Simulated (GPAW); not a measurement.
Planning a run of GPAW 26.7.0 on AgRhO2 (R-3m). The input:

```python
import json
import numpy as np
from gpaw.mpi import world
from gpaw import GPAW

calc = GPAW('gs.gpw').fixed_density(kpts={'size': (8, 8, 8), 'gamma': True},
    nbands=70,
    convergence={'bands': 60},
    txt='nscf.txt')
calc.write('full.gpw', mode='all')
res = {}
kpts = calc.get_ibz_k_points()
res['kpts'] = kpts
res['eigenvalues'] = [calc.get_eigenvalues(kpt=k) for k in range(len(kpts))]
res['n_electrons'] = calc.get_number_of_electrons()

if world.rank == 0:
    with open('result.json', 'w') as f:
        json.dump(res, f, default=lambda x: x.tolist())
```

```sh
mpirun -n 4 gpaw python run.py
```

The stored states that it reads are on a 8×8×8 mesh. The structure is trigonal, space group R-3m (No. 166). The conventional cell has a = 3.118 Å, b = 3.118 Å, c = 18.999 Å, α = 90.00°, β = 90.00°, γ = 120.00°. Ag has 2 O at 2.15 Å nearest. Nearest to Rh lie 6 O at 2.07 Å. Nearest to O lie 3 Rh at 2.07 Å and 1 Ag at 2.15 Å. Farther neighbours and most contacts between anions are not listed.

Estimate wall time and host memory on 4 MPI ranks of Arm Neoverse V1, shared host.

It took 2.3 min; on shared hardware allow 69 s to 4.6 min. Peak host memory was 1.5 GiB.

[Paths, hosts, dates, memory and timing lines, banners, echoed tables and standing remarks are left out of the program output.]

[Logs are printed without paths, hosts, clocks, repeated set-up lines and the standing remarks that a program may print on its own settings, such as how far it seeks lower states.]

[Runs of the session that timed out or met a known fault of the program may be left out.]

[Hosts, paths, dates, database ids (printed as entryN), source tags and the programs' standing remarks are cut or masked in the printed files.]
